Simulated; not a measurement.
Entries from a set of simulations; values are calculated unless marked as measured.

```
! title: Effective band structure of Ag3Sb
! method: DFT, LDA, plane-wave PAW, default files, scalar-relativistic
! program: unnamed code
! settings: cutoff 420 eV, 8×6×6 k-mesh, Fermi-Dirac occupations, smearing width 0.05 eV, photon energies (21.2, 150, 1253.6, 1486.7, 5414.7) eV, gaussian fwhm 0.35 eV, lorentzian fwhm at zero 0.2 eV, lorentzian slope 0.05 eV per eV, sample temperature 300 K, light linear, emission gaussian fwhm 0.5 eV, DOS k mesh 10×8×10, DOS method tetrahedron, spectral half width 0.15 eV, supercell matrix ([0, 0, 1], [2, 0, 0], [1, 2, 0]), primitive lattice ([0.0, 2.995, 0.0], [0.0, -1.4975, 2.62], [4.85, 0.0, 0.0]) Å, paw, PAW set soft 2
! cost: 1 run, 67 s in all on 4 threads of Arm Neoverse V1, shared host (the runs of this entry)
! notes: Spin–orbit coupling is left out, which matters for the heavy atoms here.
! least gap of the main run, on its meshes and path: under 0.05 eV or none
! weight of the stored levels near the edges (6 eV each way at most) held by levels of under half a state: 64 %, in 24.3 levels a point
! strongest listed peak within 13 eV of the zero, at 1486.7 eV: 4.5 eV binding, mostly Ag 4d
! strongest listed peak within 13 eV of the zero, at 21.2 eV: 4.7 eV binding, mostly Ag 4d
! Ag 4d centre of the filled part: -4.83 eV (9.8 states an atom)
CELL_PARAMETERS angstrom
4.85000 0.00000 0.00000
0.00000 5.99000 0.00000
0.00000 0.00000 5.24000
ATOMIC_POSITIONS crystal
Sb 0.50000 0.50000 0.33300
Sb 0.00000 0.00000 0.66700
Ag 0.00000 0.50000 0.66700
Ag 0.50000 0.00000 0.33300
Ag 0.50000 0.25000 0.83300
Ag 0.50000 0.75000 0.83300
Ag 0.00000 0.75000 0.16700
Ag 0.00000 0.25000 0.16700
```

[Logs are printed without paths, hosts, clocks, repeated set-up lines and the standing remarks that a program may print on its own settings, such as how far it seeks lower states.]

[Hosts, paths, dates, database ids (printed as entryN), source tags and the programs' standing remarks are cut or masked in the printed files.]

[Maps of the electrostatic potential energy from the program leave out the sawtooth potential of an applied field or a dipole correction, so their vacuum need not be flat; work functions include it.]
